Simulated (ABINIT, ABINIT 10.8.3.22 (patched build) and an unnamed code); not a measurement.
# Do two plane-wave codes agree on MgS (F-43m)?

Aim: repeat a many-body step on MgS (F-43m) in a second program.

Method: LDA and many-body steps on it, plane waves, in ABINIT 10.8.3.22 (patched build) and the unnamed code.

## Step 1: The structure

Symmetry: F-43m, No. 216, cubic system. The conventional cell has a = 5.666 Å, b = 5.666 Å, c = 5.666 Å, α = 90.00°, β = 90.00°, γ = 90.00°. Nearest to Mg lie 4 S at 2.45 Å. S has 4 Mg at 2.45 Å nearest. Farther neighbours and most contacts between anions are not listed.

The cell and positions are those that the Materials Project relaxed with its own functionals (PBE, PBE+U or r2SCAN), kept fixed. This is not the form that MgS usually takes at ambient conditions.

## Step 2: Empty states on the mesh, 4×4×4 mesh, 89 bands

This step: ABINIT 10.8.3.22 (patched build); DFT, LDA, plane waves, norm-conserving pseudopotentials.

The sums over transitions need many empty states on a uniform mesh; this step solves for them.

Contents of run.abi:

```
acell 3*1.0 Angstrom
rprim 
  -0.000000000000 2.833120046800 2.833120046800
  2.833120046800 -0.000000000000 2.833120046800
  2.833120046800 2.833120046800 -0.000000000000
ntypat 2
znucl 12 16
natom 2
typat 1 2
xred 
  0.000000000000 0.000000000000 0.000000000000
  0.750000000000 0.750000000000 0.750000000000
pp_dirpath "pseudos"
pseudos "Mg.upf, S.upf"
ecut 38
ngkpt 4 4 4
nshiftk 1
shiftk 0 0 0
kptopt 1
chksymbreak 0
iscf -2
irdden 1
istwfk *1
nband 89
nbdbuf 8
tolwfr 1e-09
nstep 60
prtvol 0
indata_prefix "in"
outdata_prefix "out"
tmpdata_prefix "tmp"
```

The run is started by

```
> abinit run.abi > log
```

Numbers of over 12 decimals in the logs are rounded to 6 here.

Output:

```text
.Version 10.8.3.22 of ABINIT. v10.8.2 released Aug 2026.

 Symmetries : space group F-4 3 m (#216); Bravais cF (face-center cubic)
[... echo of the input left out ...]
== DATASET  1 ==================================================================
-   mpi_nproc: 1, omp_nthreads: -1 (-1 if OMP is not activated)

--- !DatasetInfo
iteration_state: {dtset: 1, }
dimensions: {natom: 2, nkpt: 8, mband: 89, nsppol: 1, nspinor: 1, nspden: 1, mpw: 3479, }
cutoff_energies: {ecut:  38.0, pawecutdg:  -1.0, }
[...]
2.59960    2.64356    2.68157    2.68157    2.68157    2.81708    2.81708    2.81708
   2.94385    2.94385    2.94385    2.99406    2.99406    3.01621    3.01621    3.01621
   3.09984
 prteigrs : prtvol=0 or 1, do not print more k-points.

== END DATASET(S) ==============================================================
================================================================================

 -outvars: echo values of variables after computation  --------
            nband          89
             nkpt           8
          spgroup         216
 [... the other variables as echoed above ...]

 Calculation completed.
```

The job ended after 55 s (1 MPI rank of Arm Neoverse V1, shared host; peak memory 0.1 GiB).

This step gave:

- gap: 3.165 eV
- k of the valence top: 0, 0, 0
- k of the conduction bottom: 0, 0, 0
- least direct gap: 3.165 eV
- k points computed: 8
- lowest point of the top converged band, above the valence top: 71.2669 eV

On this mesh the gap is 3.165 eV.

The density comes from a self-consistent run that is not shown.

## Step 3: Screening, 4×4×4 mesh, 38 bands, screening to 114.3 eV

The RPA dielectric matrix is built and inverted for each q.

This step: RPA screening on LDA, plane waves, norm-conserving pseudopotentials.

run.abi: that of step 2 with these lines changed.

```diff
@@ -20,10 +20,11 @@
 chksymbreak 0
-iscf -2
-irdden 1
 istwfk *1
-nband 89
-nbdbuf 8
-tolwfr 1e-09
-nstep 60
-prtvol 0
+occopt 1
+irdwfk 1
+optdriver 3
+nband 38
+ecuteps 4.2
+inclvkb 2
+awtr 1
+symchi 1
 indata_prefix "in"
```

The run is started by

```
> abinit run.abi > log
```

Output:

```text
.Version 10.8.3.22 of ABINIT. v10.8.2 released Aug 2026.

 Symmetries : space group F-4 3 m (#216); Bravais cF (face-center cubic)
[... echo of the input left out ...]
== DATASET  1 ==================================================================
-   mpi_nproc: 1, omp_nthreads: -1 (-1 if OMP is not activated)

--- !DatasetInfo
iteration_state: {dtset: 1, }
dimensions: {natom: 2, nkpt: 8, mband: 38, nsppol: 1, nspinor: 1, nspden: 1, mpw: 3479, }
cutoff_energies: {ecut:  38.0, pawecutdg:  -1.0, }
electrons: {nelect:   1.60000000E+01, charge:   0.00000000E+00, occopt:   1.00000000E+00, tsmear:   1.00000000E-02, }

 SCREENING: Calculation of the susceptibility and dielectric matrices

 Based on a program developped by R.W. Godby, V. Olevano, G. Onida, and L. Reining.
 Incorporated in ABINIT by V. Olevano, G.-M. Rignanese, and M. Torrent.
.Using double precision arithmetic ; gwpc =  8

[... cell and pseudopotentials left out ...]
--------------------------------------------------------------------------------

 ==== K-mesh for the wavefunctions ====
 Number of points in the irreducible wedge :     8
[... list of points left out ...]
 Together with 24 symmetry operations and time-reversal symmetry
 yields    64 points in the full Brillouin Zone.

 ==== Q-mesh for the screening function ====
 Number of points in the irreducible wedge :     8
[... list of points left out ...]
 Together with 24 symmetry operations and time-reversal symmetry
 yields    64 points in the full Brillouin Zone.

 setmesh: FFT mesh size selected  =    27x   27x   27
          total number of points  =        19683

 vcoul_init : cutoff-mode = AUXILIARY_FUNCTION
 q-points for optical limit:   1
     1)      0.000010    0.000020    0.000030

- screening: taking advantage of time-reversal symmetry
- Maximum band index for partially occupied states nbvw = 8
- Remaining bands to be divided among processors   nbcw = 30
- Number of bands treated by each node ~30

 Number of electrons calculated from density =   16.0000; Expected =   16.0000
 average of density, n =  0.052131
 r_s =    1.6606
 omega_plasma =   22.0244 [eV]

 calculating chi0 at frequencies [eV] :
  1    0.000000E+00    0.000000E+00
  2    0.000000E+00    2.202444E+01

--------------------------------------------------------------------------------
  q-point number  1        q = ( 0.000000, 0.000000, 0.000000) [r.l.u.]
--------------------------------------------------------------------------------
[... chi0 elements left out ...]
 For q-point:  0.000010 0.000020 0.000030
  dielectric constant =   4.3662
  dielectric constant without local fields =   5.1451

  Average fulfillment of the sum rule on Im[epsilon] for q-point    1 :     37.93  [%]
[... wings left out ...]
  q-point number  2        q = ( 0.250000, 0.000000, 0.000000) [r.l.u.]
--------------------------------------------------------------------------------
[... chi0 elements left out ...]
  Average fulfillment of the sum rule on Im[epsilon] for q-point    2 :     49.92  [%]

 [... 6 further q-points ...]
```

Run time: 16 s. Hardware: 1 MPI rank; peak memory 0.18 GiB.

Numbers from this step:

| Item | Value |
| --- | --- |
| ε∞ with local fields, on this mesh, along the program's q direction | 4.366 |
| the same without local fields | 5.145 |
| plasma frequency | 22.02 eV |
| plane waves in the screening matrix | 137 |

Local fields lower ε∞ by 15 %. On a Γ-centred mesh this coarse the value itself is usually too large, while a short band sum pulls it down.

## Step 4: ABINIT, norm-conserving, Godby-Needs plasmon pole

The self-energy is evaluated for the states that the input lists, and the levels follow from it, in one-shot runs by the linearised quasiparticle equation.

This step: G0W0 on LDA, plane waves, norm-conserving pseudopotentials.

run.abi: that of step 3 with these lines changed.

```diff
@@ -23,8 +23,15 @@
 irdwfk 1
-optdriver 3
+optdriver 4
 nband 38
+gwcalctyp 0
+ecutsigx 38
+symsigma 1
+nkptgw 1
+kptgw 
+  0.0000000000 0.0000000000 0.0000000000
+bdgw 
+  6 12
 ecuteps 4.2
-inclvkb 2
-awtr 1
-symchi 1
+irdscr 1
+ppmodel 1
 indata_prefix "in"
```

The run is started by

```
> abinit run.abi > log
```

Output:

```text
.Version 10.8.3.22 of ABINIT. v10.8.2 released Aug 2026.

 Symmetries : space group F-4 3 m (#216); Bravais cF (face-center cubic)
[... echo of the input left out ...]
== DATASET  1 ==================================================================
-   mpi_nproc: 1, omp_nthreads: -1 (-1 if OMP is not activated)

--- !DatasetInfo
iteration_state: {dtset: 1, }
dimensions: {natom: 2, nkpt: 8, mband: 38, nsppol: 1, nspinor: 1, nspden: 1, mpw: 3479, }
cutoff_energies: {ecut:  38.0, pawecutdg:  -1.0, }
electrons: {nelect:   1.60000000E+01, charge:   0.00000000E+00, occopt:   1.00000000E+00, tsmear:   1.00000000E-02, }

 SIGMA: Calculation of the GW corrections

 Based on a program developped by R.W. Godby, V. Olevano, G. Onida, and L. Reining.
 Incorporated in ABINIT by V. Olevano, G.-M. Rignanese, and M. Torrent.
.Using double precision arithmetic ; gwpc =  8

[... cell and pseudopotentials left out ...]
--------------------------------------------------------------------------------

 ==== K-mesh for the wavefunctions ====
 Number of points in the irreducible wedge :     8
[... list of points left out ...]
 Together with 24 symmetry operations and time-reversal symmetry
 yields    64 points in the full Brillouin Zone.

 ==== Q-mesh for screening function ====
 Number of points in the irreducible wedge :     8
[... list of points left out ...]
 Together with 24 symmetry operations and time-reversal symmetry
 yields    64 points in the full Brillouin Zone.

 vcoul_init : cutoff-mode = AUXILIARY_FUNCTION
 q-points for optical limit:   1
     1)      0.000010    0.000020    0.000030
 setmesh: FFT mesh size selected  =    45x   45x   45
          total number of points  =        91125

 Number of electrons calculated from density =   16.0000; Expected =   16.0000
 average of density, n =  0.052131
 r_s =    1.6606
 omega_plasma =   22.0244 [eV]

 === KS Band Gaps ===
  >>>> For spin  1
   Minimum direct gap =   3.1654 [eV], located at k-point      :   0.0000  0.0000  0.0000
   Fundamental gap    =   3.1654 [eV], Top of valence bands at :   0.0000  0.0000  0.0000
                                       Bottom of conduction at :   0.0000  0.0000  0.0000
 SIGMA fundamental parameters:
 PLASMON POLE MODEL  1
 number of plane-waves for SigmaX                 3479
 number of plane-waves for SigmaC and W            137
 number of plane-waves for wavefunctions          3479
 number of bands                                    38
 number of independent spin polarizations            1
 number of spinorial components                      1
 number of k-points in IBZ                           8
 number of q-points in IBZ                           8
 number of symmetry operations                      24
 number of k-points in BZ                           64
 number of q-points in BZ                           64
 number of frequencies for dSigma/dE                 9
 frequency step for dSigma/dE [eV]                0.25
 number of omega for Sigma on real axis              0
 max omega for Sigma on real axis  [eV]           0.00
 zcut for avoiding poles [eV]                     0.10

 EPSILON^-1 parameters (SCR file):
 dimension of the eps^-1 matrix on file            137
 dimension of the eps^-1 matrix used               137
 number of plane-waves for wavefunctions          3479
 number of bands                                    38
 number of q-points in IBZ                           8
 number of frequencies                               2
 number of real frequencies                          1
 number of imag frequencies                          1

 matrix elements of self-energy operator (all in [eV])

 Perturbative Calculation

--- !SelfEnergy_ee
iteration_state: {dtset: 1, }
kpoint     : [   0.000,    0.000,    0.000, ]
spin       : 1
KS_gap     :    3.165
QP_gap     :    4.926
Delta_QP_KS:    1.761
data: !SigmaeeData |
     Band     E0 <VxcDFT>   SigX SigC(E0)      Z dSigC/dE  Sig(E)    E-E0       E
        6   1.305 -12.870 -16.221   2.265   0.780  -0.282 -13.717  -0.847   0.458
        7   1.305 -12.870 -16.221   2.265   0.780  -0.282 -13.717  -0.847   0.458
        8   1.305 -12.870 -16.221   2.265   0.780  -0.282 -13.717  -0.847   0.458
        9   4.470  -9.360  -5.069  -3.172   0.817  -0.223  -8.446   0.914   5.384
       10   9.041 -10.175  -4.841  -3.566   0.810  -0.235  -8.744   1.431  10.472
       11   9.041 -10.175  -4.841  -3.566   0.810  -0.235  -8.744   1.431  10.472
       12   9.041 -10.175  -4.841  -3.566   0.810  -0.235  -8.744   1.431  10.472

== END DATASET(S) ==============================================================
================================================================================

 -outvars: echo values of variables after computation  --------
           etotal      0.0000000000E+00
            nband          38
             nkpt           8
          spgroup         216
 [... the other variables as echoed above ...]

 Calculation completed.
```

Wall time 4.7 s (1 MPI rank); peak memory 0.22 GiB.

This step gave:

```
G0W0 gap on the points computed              : 4.926 eV
starting gap on the mesh                     : 3.165 eV
k of the valence top                         : 0, 0, 0
k of the conduction bottom                   : 0, 0, 0
Z at the valence top                         : 0.78
Z at the conduction bottom                   : 0.817
least direct G0W0 gap on the computed points : 4.926 eV
```

The gap on the mesh goes from 3.17 eV to 4.93 eV, a correction of +1.76 eV.

## Step 5: Screening, 4×4×4 mesh, 38 bands, screening to 114.3 eV

This step: RPA screening on LDA, plane waves, norm-conserving pseudopotentials.

run.abi: that of step 4 with these lines changed.

```diff
@@ -23,15 +23,14 @@
 irdwfk 1
-optdriver 4
+optdriver 3
 nband 38
-gwcalctyp 0
-ecutsigx 38
-symsigma 1
-nkptgw 1
-kptgw 
-  0.0000000000 0.0000000000 0.0000000000
-bdgw 
-  6 12
 ecuteps 4.2
-irdscr 1
-ppmodel 1
+inclvkb 2
+awtr 1
+symchi 1
+gwcalctyp 2
+nfreqre 16
+freqremax 40 eV
+nfreqim 8
+spmeth 1
+nomegasf 120
 indata_prefix "in"
```

The run is started by

```
> abinit run.abi > log
```

Output:

```text
.Version 10.8.3.22 of ABINIT. v10.8.2 released Aug 2026.

 Symmetries : space group F-4 3 m (#216); Bravais cF (face-center cubic)
[... echo of the input left out ...]
== DATASET  1 ==================================================================
-   mpi_nproc: 1, omp_nthreads: -1 (-1 if OMP is not activated)

--- !DatasetInfo
iteration_state: {dtset: 1, }
dimensions: {natom: 2, nkpt: 8, mband: 38, nsppol: 1, nspinor: 1, nspden: 1, mpw: 3479, }
cutoff_energies: {ecut:  38.0, pawecutdg:  -1.0, }
electrons: {nelect:   1.60000000E+01, charge:   0.00000000E+00, occopt:   1.00000000E+00, tsmear:   1.00000000E-02, }

 SCREENING: Calculation of the susceptibility and dielectric matrices

 Based on a program developped by R.W. Godby, V. Olevano, G. Onida, and L. Reining.
 Incorporated in ABINIT by V. Olevano, G.-M. Rignanese, and M. Torrent.
.Using double precision arithmetic ; gwpc =  8

[... cell and pseudopotentials left out ...]
--------------------------------------------------------------------------------

 ==== K-mesh for the wavefunctions ====
 Number of points in the irreducible wedge :     8
[... list of points left out ...]
 Together with 24 symmetry operations and time-reversal symmetry
 yields    64 points in the full Brillouin Zone.

 ==== Q-mesh for the screening function ====
 Number of points in the irreducible wedge :     8
[... list of points left out ...]
 Together with 24 symmetry operations and time-reversal symmetry
 yields    64 points in the full Brillouin Zone.

 setmesh: FFT mesh size selected  =    27x   27x   27
          total number of points  =        19683

 vcoul_init : cutoff-mode = AUXILIARY_FUNCTION
 q-points for optical limit:   1
     1)      0.000010    0.000020    0.000030

- screening: taking advantage of time-reversal symmetry
- Maximum band index for partially occupied states nbvw = 8
- Remaining bands to be divided among processors   nbcw = 30
- Number of bands treated by each node ~30

 Number of electrons calculated from density =   16.0000; Expected =   16.0000
 average of density, n =  0.052131
 r_s =    1.6606
 omega_plasma =   22.0244 [eV]

 calculating chi0 at frequencies [eV] :
  1    0.000000E+00    0.000000E+00
  2    2.666667E+00    0.000000E+00
  3    5.333333E+00    0.000000E+00
[...]
23    0.000000E+00    5.609241E+01
 24    0.000000E+00    7.897872E+01

--------------------------------------------------------------------------------
  q-point number  1        q = ( 0.000000, 0.000000, 0.000000) [r.l.u.]
--------------------------------------------------------------------------------
[... chi0 elements left out ...]
  [... further frequencies ...]

 No. of calculated frequencies >  15, stop printing
 For q-point:  0.000010 0.000020 0.000030
  dielectric constant =   4.3951
  dielectric constant without local fields =   5.1820

  Average fulfillment of the sum rule on Im[epsilon] for q-point    1 :     37.93  [%]
[... wings left out ...]
  q-point number  2        q = ( 0.250000, 0.000000, 0.000000) [r.l.u.]
--------------------------------------------------------------------------------
[... chi0 elements left out ...]
  [... further frequencies ...]

 No. of calculated frequencies >  15, stop printing
  Average fulfillment of the sum rule on Im[epsilon] for q-point    2 :     49.92  [%]

 [... 6 further q-points ...]
```

The job ended after 22 s (1 MPI rank; peak memory 0.22 GiB).

Numbers from this step:

| Item | Value |
| --- | --- |
| ε∞ with local fields, on this mesh, along the program's q direction | 4.395 |
| the same without local fields | 5.182 |
| plasma frequency | 22.02 eV |
| plane waves in the screening matrix | 137 |

(Part 1 of 2 ends here.)

[Paths, hosts, dates, memory and timing lines, banners, echoed tables and standing remarks are left out of the program output.]

[Logs are printed without paths, hosts, clocks, repeated set-up lines and the standing remarks that a program may print on its own settings, such as how far it seeks lower states.]

[Runs of the session that timed out or met a known fault of the program may be left out.]

[Hosts, paths, dates, database ids (printed as entryN), source tags and the programs' standing remarks are cut or masked in the printed files.]

[G0W0 gaps are taken among the corrected bands and points alone; a level outside them can change the order at an edge.]

[Where the unnamed code stands beside ABINIT at settings called matched, ABINIT's density can come from a denser mesh and the files from another edition; pairs whose starting gaps differed by over 0.03 eV were left out, so agreement reads better than it is.]
